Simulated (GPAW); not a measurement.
```
GaAs (P6_3mc): G0W0 with GPAW, start to end
1.0
     3.99359    0.00000    0.00000
    -1.99680    3.45855    0.00000
     0.00000    0.00000    6.58611
Ga As
2 2
Direct
  0.33333 0.66667 0.00000
  0.66667 0.33333 0.50000
  0.33333 0.66667 0.37402
  0.66667 0.33333 0.87402
# method: DFT, LDA, plane waves, PAW (and 1 further level or step)
# program: GPAW 26.7.0
# settings of one run: cutoff 450 eV, GPAW PAW setups 1.2.1 data release, 3×3×2 k-mesh, nbands 428
# cost: 3 runs, 44 s in all on 4 MPI ranks of Arm Neoverse V1, shared host (the runs of this entry)
# notes: The cell and positions are those that the Materials Project relaxed with its own functionals (PBE, PBE+U or r2SCAN), kept fixed. This is not the form that GaAs usually takes at ambient conditions. Limits: no spin-orbit coupling. Bands and cutoff are finite, so the gap is not at the basis limit. The miss can reach some tenths of an eV and take either sign; the mesh is an error of its own. The 3×3×2 mesh is coarse for this cell, which bears on the long-range parts of exchange and screening.
# LDA gap: 0.31 eV, direct
# G0W0 gap on the mesh: 1.50 eV
# GW settings: 3×3×2 mesh, 194 bands, screening to 96 eV, Godby-Needs plasmon pole
# known limits: not at the basis limit; no spin-orbit coupling; coarse k mesh
```

[Paths, hosts, dates, memory and timing lines, banners, echoed tables and standing remarks are left out of the program output.]

[Logs are printed without paths, hosts, clocks, repeated set-up lines and the standing remarks that a program may print on its own settings, such as how far it seeks lower states.]

[Runs of the session that timed out or met a known fault of the program may be left out.]

[Hosts, paths, dates, database ids (printed as entryN), source tags and the programs' standing remarks are cut or masked in the printed files.]
